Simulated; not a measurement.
## HgS (Cinnabar): G0W0 under other settings

A base run on HgS (Cinnabar), then changed inputs.

Method: G0W0 on PBE, plane waves, PAW.

### Step 1. The starting structure

It takes space group P3_221 (No. 154, trigonal). The conventional cell has a = 4.145 Å, b = 4.145 Å, c = 9.496 Å, α = 90.00°, β = 90.00°, γ = 120.00°. Nearest to Hg lie 2 S at 2.37 Å. Nearest to S lie 2 Hg at 2.37 Å. Farther neighbours and most contacts between anions are not listed.

The cell and positions come from the Crystallography Open Database and are kept as given unless a step says otherwise. Spin-orbit coupling is left out unless a step names it. The default PAW set here is soft_2. Its files were made with PBE.

### Step 2. The base run: 6×6×2 mesh, 149 empty bands, screening to 60 eV

G0W0 replaces the xc potential by the self-energy, built once from these orbitals. Only a window of levels is corrected, while the sums run over the empty bands that the input names.

The input, input.yaml:

```yaml
crystal:
  lattice:
    - [4.145, 0.0, 0.0]
    - [-2.0725, 3.5896752987, 0.0]
    - [0.0, 0.0, 9.496]
  atoms:
    - { symbol: Hg, position: [0.7198, 0.0, 0.6666666667] }
    - { symbol: Hg, position: [0.0, 0.7198, 0.3333333333] }
    - { symbol: Hg, position: [0.2802, 0.2802, 0.0] }
    - { symbol: S, position: [0.4889, 0.0, 0.1666666667] }
    - { symbol: S, position: [0.0, 0.4889, 0.8333333333] }
    - { symbol: S, position: [0.5111, 0.5111, 0.5] }
kpoints:
  mp_grid: { grid: [6, 6, 2] }
hamiltonian:
  xc: pbe
scf:
  occupations: { method: fixed }
gw:
  n_empty_bands: 149
  ecut_chi: 60
  qp_bands: [v2, c2]
  qp_kpoints: band_edges
  screening: { model: contour_deformation }
```

Command:

```
$ dft run input.yaml --threads 3 --pin off --max-ram 92160MiB --backend cuda --events-out ev --progress --plain --runs-dir out --devices 1 --max-vram 13GiB  # rebuilt from the run's record
```

Numbers of over 12 decimals in the logs are rounded to 6 here.

What it wrote:

```text
GPUs: using 1 of 1 available (devices: 1).
Engine: dft, x86_64-unknown-linux-gnu
Pseudopotentials: kind: paw
Pseudopotential: Hg, paw, valence charge 20, recommended cutoff 420 eV (normal), Hg.paw
Pseudopotential: S, paw, valence charge 6, recommended cutoff 420 eV (normal), S.paw
Functional definition: PBE
  parameter kappa = 0.804
  parameter beta = 0.066725
  exchange = pbe_x(kappa = kappa, mu = beta*pi^2/3)
  correlation = pbe_c(beta = beta)
device memory: the entry about to start is reckoned to put 2.1 GiB on a device that reports 34.7 GiB free (of which the cap on the GPU budget leaves the run 13.0 GiB)
GPU FFT provider: cuFFT
GPU libraries: cuBLAS 13.8.2, cuFFT 12.4.0, cuSOLVER 12.3.4
Crystal: 6 atoms, lattice volume = 141.293 Å³
Basis set: ecut = 420 eV, 2683 PW (Γ)
Bands: 47, of which v1, the nominal top of the filled ones, is band 39 counted from 1 (38 counted from 0)
Symmetry: 6 space group operations
Space group: P3221 (ITA 154), of the structure as read, at distance tolerance 5.2e-5 Å
k-points: 14 of 72 (time reversal used)
Non-local potential: Hg, projectors of the file, l = 0: 3, l = 1: 2, l = 2: 2, l = 3: 1
Non-local potential: S, projectors of the file, l = 0: 2, l = 1: 2, l = 2: 2
PAW form: soft (Blöchl's): semilocal exchange-correlation on the pseudo side does not see the compensation charge
PAW one-centre angular grid: Hg, 590 points (default); XC on 64 Gauss nodes
PAW one-centre angular grid: S, 110 points (default); XC on 64 Gauss nodes
Initial density: superposition of atomic densities (neutral atoms: chi_scale 0, normalization atom), corrected by the library's trained network
Initial wavefunctions: pseudopotential atomic-orbital guess
GPU buffer pool allocated for 57600 grid points (all kernels)
GPU transforms: local potential and band sums: pruned to the plane-wave sphere, on 27×27×64
Functional: x = pbe(κ = 0.804, μ = 0.219515), c = pbe(β = 0.066725)
SCF iter   1: F=—  HF=-44147.267623 eV  |F-HF|=—  |Δ(HF+E_count)|=         —  Δρ=1.48e-3  dr2=2.17e-3  ethr=1.77e-3  ⟨swp⟩=5.2  Hψ=2259  notcnv=0  defer=80
preconditioner: auto → Resta (q_TF=auto, 2.471 Å⁻¹)  ε∞=5.9  [insulator: Δε(μ)=1.446 eV  Ē_g=10.319 eV  n_scr=36 (ndim 8)  ℏωp=23.0 eV  f_vac=0.026  ε∞_Penn≈5.9]
SCF iter   2: F=—  HF=-44147.268455 eV  |F-HF|=—  |Δ(HF+E_count)|=   8.32e-4  Δρ=7.46e-4  dr2=4.47e-4  ethr=2.78e-6  ⟨swp⟩=2.2  Hψ=1226  notcnv=0  defer=81
SCF iter   3: F=—  HF=-44147.268752 eV  |F-HF|=—  |Δ(HF+E_count)|=   2.97e-4  Δρ=1.62e-4  dr2=3.12e-5  ethr=5.73e-7  ⟨swp⟩=2.0  Hψ=1016  notcnv=0  defer=81
SCF iter   4: F=—  HF=-44147.268769 eV  |F-HF|=—  |Δ(HF+E_count)|=   1.69e-5  Δρ=3.64e-5  dr2=2.02e-6  ethr=4.00e-8  ⟨swp⟩=2.0  Hψ=993  notcnv=0  defer=63
[...]
E_xc         = -952.221126
  E_vxc        = -1048.668345  (∫ρ·V_xc dr)
  E_paw        = -31633.418946  (= ΣΔE_a)
  E_vpaw       = -1337.276386  (= ΣTr[D̂ρ^β])
  E_aug_tail   = 0.002792  (compensation charges beyond the density's cutoff)
  E_ewald      = -8376.619933
  E_smearing   = -0.000000  (= −TS)
  E_closure    = 0.000000  (closes the sum)
  Σ components = -44147.268770   (vs F -44147.268770, Δ=0.00e0)
--- Band table (eV; the first three rows and the last of 14) ---
  k-point 0: bands = [... 35 lower, 7.5245, 8.5769, 8.8962, 8.8962, 10.3439, 12.2862, 12.2862, 13.8297, ... 4 higher]
  k-point 1: bands = [... 35 lower, 7.6170, 8.8240, 8.8924, 8.8924, 11.2644, 11.2644, 11.9394, 13.7470, ... 4 higher]
  k-point 2: bands = [... 35 lower, 7.8145, 8.1465, 8.5328, 8.7850, 10.8532, 12.4508, 12.7858, 13.1972, ... 4 higher]
  k-point 13: bands = [... 35 lower, 6.8923, 6.9642, 6.9642, 8.3446, 11.6700, 12.3247, 12.3247, 13.8640, ... 4 higher]
--- G₀W₀: contour deformation, 7 samples at zero and on the imaginary axis and 1 off it, 72 q-points, 149 empty bands' worth ---
  eigenvalues of the whole cell's RPA ε∞ on this k-mesh (on a slab, of 1 + 4πα/V) = 7.3592, 7.3592, 9.6545; static W/v taken at q = 0 is 0.121095
  bands read: the sum over 188 bands ends inside a degenerate multiplet in 2 slots, whose members it reads at an even weight; the widest, k=1: bands 188 to 189 (counted from 1) at 1/2 each
  gw.qp_kpoints: band_edges: 13 of 14 stored k-points solved, in 1 pass; an edge of the gap read off the rows below is read off those points alone
    valence top: of the k-points left out ik 13 came nearest to being solved in a further pass, in band 39 (counted from 1, as in the quasiparticle table): it holds the edge there only if its correction is more favourable than any solved in that band by at least 0.552 eV; those differ by 0.072 eV
    conduction bottom: of the k-points left out ik 13 came nearest to being solved in a further pass, in band 40 (counted from 1, as in the quasiparticle table): it holds the edge there only if its correction is more favourable than any solved in that band by at least 1.246 eV; those differ by 0.212 eV
    ik  band        ε_KS         Σx   Σc(E_QP)       V_xc       Z   E_QP_lin       E_QP  E_QP is
     0    38      8.8962   -20.6559     2.6362   -17.8501  0.7519     8.7262     8.7267  root
     0    39      8.8962   -20.6559     2.6362   -17.8501  0.7519     8.7262     8.7267  root
     0    40     10.3439   -15.3534    -2.4444   -18.3800  0.7807    10.9295    10.9261  root
     0    41     12.2862    -9.8380    -3.5504   -13.8613  0.7862    12.7627    12.7590  root
     1    38      8.8924   -20.9159     2.6481   -18.0933  0.7530     8.7175     8.7179  root
     1    39      8.8924   -20.9159     2.6481   -18.0933  0.7530     8.7175     8.7179  root
     1    40     11.2644   -13.4965    -3.1870   -17.3633  0.7768    11.9508    11.9442  root
     1    41     11.2644   -13.4965    -3.1870   -17.3633  0.7768    11.9508    11.9442  root
[...]
12    38      8.1071   -20.1181     2.6564   -17.2394  0.7501     7.8839     7.8848  root
    12    39      8.1071   -20.1181     2.6564   -17.2394  0.7501     7.8839     7.8848  root
    12    40     11.3863   -10.5170    -3.5067   -14.6247  0.7897    11.9923    11.9873  root
    12    41     11.7091   -10.4553    -3.5763   -14.6674  0.7805    12.3515    12.3448  root
[key lines of the parts left out:]
SCF converged after 6 iterations
Free energy (F): -44147.268770 eV
Fermi energy:    8.896247 eV
```

Wall time 20 s (1 × NVIDIA H100 80GB HBM3 (shared by 6 runs) with 3 threads of AMD EPYC 7R13 (Zen 3), shared host); peak memory 1.3 GiB.

Numbers from this step:

| Quantity | Value |
| --- | --- |
| bands summed | 188 |
| RPA ε∞ on this mesh (eigenvalues) | 7.359, 7.359, 9.654 |
| plane waves in the screening matrix | 149 |
| q-points in the mesh | 72 |
| G0W0 gap on the mesh | 2.199 eV |
| k of the valence top | 0, 0, 0 |
| k of the conduction bottom | 0, 0, 0 |
| starting gap on the mesh | 1.448 eV |
| Z at the valence top | 0.7519 |
| Z at the conduction bottom | 0.7807 |
| least direct G0W0 gap on the computed points | 2.199 eV |

The gap on the mesh goes from 1.45 eV to 2.20 eV, a correction of +0.75 eV. Between the two edge states, bare exchange in place of the xc potential would open the gap by 5.83 eV, and correlation takes back 5.08 eV.

### Step 3. Variant: no symmetry

Edit input.yaml of step 2 so:

```diff
@@ -12,2 +12,3 @@
     - { symbol: S, position: [0.5111, 0.5111, 0.5] }
+  symmetry: { detect: false }
 kpoints:
```

What it wrote:

```text
GPUs: using 1 of 1 available (devices: 1).
[...]
GPU FFT provider: cuFFT
GPU libraries: cuBLAS 13.8.2, cuFFT 12.4.0, cuSOLVER 12.3.4
Crystal: 6 atoms, lattice volume = 141.293 Å³
Basis set: ecut = 420 eV, 2683 PW (Γ)
Bands: 47, of which v1, the nominal top of the filled ones, is band 39 counted from 1 (38 counted from 0)
Symmetry: 1 space group operations
k-points: 40 of 72 (time reversal used)
[...]
GPU buffer pool allocated for 57600 grid points (all kernels)
[...]
SCF iter   1: F=—  HF=-44147.267701 eV  |F-HF|=—  |Δ(HF+E_count)|=         —  Δρ=1.51e-3  dr2=2.31e-3  ethr=1.77e-3  ⟨swp⟩=5.3  Hψ=6521  notcnv=0  defer=228
[...]
SCF iter   6: F=-44147.268770 eV  HF=-44147.268770 eV  |F-HF|=1.61e-8  |Δ(HF+E_count)|=   1.84e-7  Δρ=3.23e-6  dr2=1.73e-8  ethr=1.28e-10  ⟨swp⟩=9.6  Hψ=7155  notcnv=0
SCF 1 converged in 6 iterations: F = -44147.268770 eV  dr2 = 1.73e-8
[...]
NSCF: frozen V_eff on 40 k-points, pencils in batches of 32, up to order 188
[...]
NSCF: frozen V_eff on 40 k-points
G₀W₀ screening: q 1/40
[... further progress lines ...]
SCF converged after 6 iterations
Free energy (F): -44147.268770 eV
[...]
Internal energy: -44147.268770 eV  (E = F + TS)
E sigma→0 (E₀):  -44147.268770 eV
Fermi energy:    8.896246 eV
[...]
--- Band table (eV; the first three rows and the last of 40) ---
  k-point 0: bands = [... 35 lower, 7.5245, 8.5769, 8.8962, 8.8962, 10.3439, 12.2862, 12.2862, 13.8297, ... 4 higher]
  k-point 1: bands = [... 35 lower, 7.6170, 8.8240, 8.8924, 8.8924, 11.2644, 11.2644, 11.9394, 13.7470, ... 4 higher]
  k-point 2: bands = [... 35 lower, 7.8145, 8.1465, 8.5328, 8.7850, 10.8532, 12.4508, 12.7858, 13.1972, ... 4 higher]
  k-point 39: bands = [... 35 lower, 7.1197, 7.1768, 8.1933, 8.2366, 10.9721, 11.6311, 12.0863, 12.9927, ... 4 higher]
[...]
0    38      8.8962   -20.6559     2.6362   -17.8501  0.7519     8.7262     8.7267  root
     0    39      8.8962   -20.6559     2.6362   -17.8501  0.7519     8.7262     8.7267  root
     0    40     10.3439   -15.3534    -2.4444   -18.3800  0.7807    10.9295    10.9261  root
     0    41     12.2862    -9.8380    -3.5504   -13.8613  0.7862    12.7627    12.7590  root
     1    38      8.8924   -20.9159     2.6481   -18.0933  0.7530     8.7174     8.7179  root
     1    39      8.8924   -20.9159     2.6481   -18.0933  0.7530     8.7174     8.7179  root
     1    40     11.2644   -13.4965    -3.1870   -17.3633  0.7768    11.9508    11.9442  root
     1    41     11.2644   -13.4965    -3.1870   -17.3633  0.7768    11.9508    11.9442  root
[...]
39    38      8.1933   -19.5983     2.6322   -16.7174  0.7482     7.9434     7.9446  root
    39    39      8.2366   -19.7359     2.6717   -16.8526  0.7474     8.0241     8.0250  root
    39    40     10.9721   -12.3694    -3.1155   -16.1007  0.7839    11.5927    11.5879  root
    39    41     11.6311   -12.1072    -3.2955   -16.0952  0.7723    12.3314    12.3236  root
```

Wall time 79 s (1 × NVIDIA H100 80GB HBM3 (shared by 6 runs) with 3 threads); peak memory 1.6 GiB.

The G0W0 gap on the mesh is 2.199 eV.

Against the base:

```tsv
setting	base	variant
symmetry detection	-	false
```

```tsv
quantity	variant	base
starting gap on the mesh	1.448	1.448
G0W0 gap on the mesh	2.199	2.199
least direct G0W0 gap on the computed points	2.199	2.199
Z at the valence top	0.752	0.752
Z at the conduction bottom	0.781	0.781
```

### Step 4. Results

```json
{
  "base": "2.20 eV, 20 s",
  "no symmetry": "2.20 eV, 79 s"
}
```

What this shows: No symmetry: the gap moves by +0.00 eV and the time by a factor of 4.0. Symmetry itself changes the cost, not the physics. All runs here use a coarse mesh and modest cutoffs; they test settings and are not final values. The many-body steps are scalar-relativistic: spin-orbit coupling is not in them.

[Paths, hosts, dates, memory and timing lines, banners, echoed tables and standing remarks are left out of the program output.]

[Logs are printed without paths, hosts, clocks, repeated set-up lines and the standing remarks that a program may print on its own settings, such as how far it seeks lower states.]

[Runs of the session that timed out or met a known fault of the program may be left out.]

[Cells called generated may have been cut or substituted from an entry of the Crystallography Open Database or the Materials Project.]

[Hosts, paths, dates, database ids (printed as entryN), source tags and the programs' standing remarks are cut or masked in the printed files.]
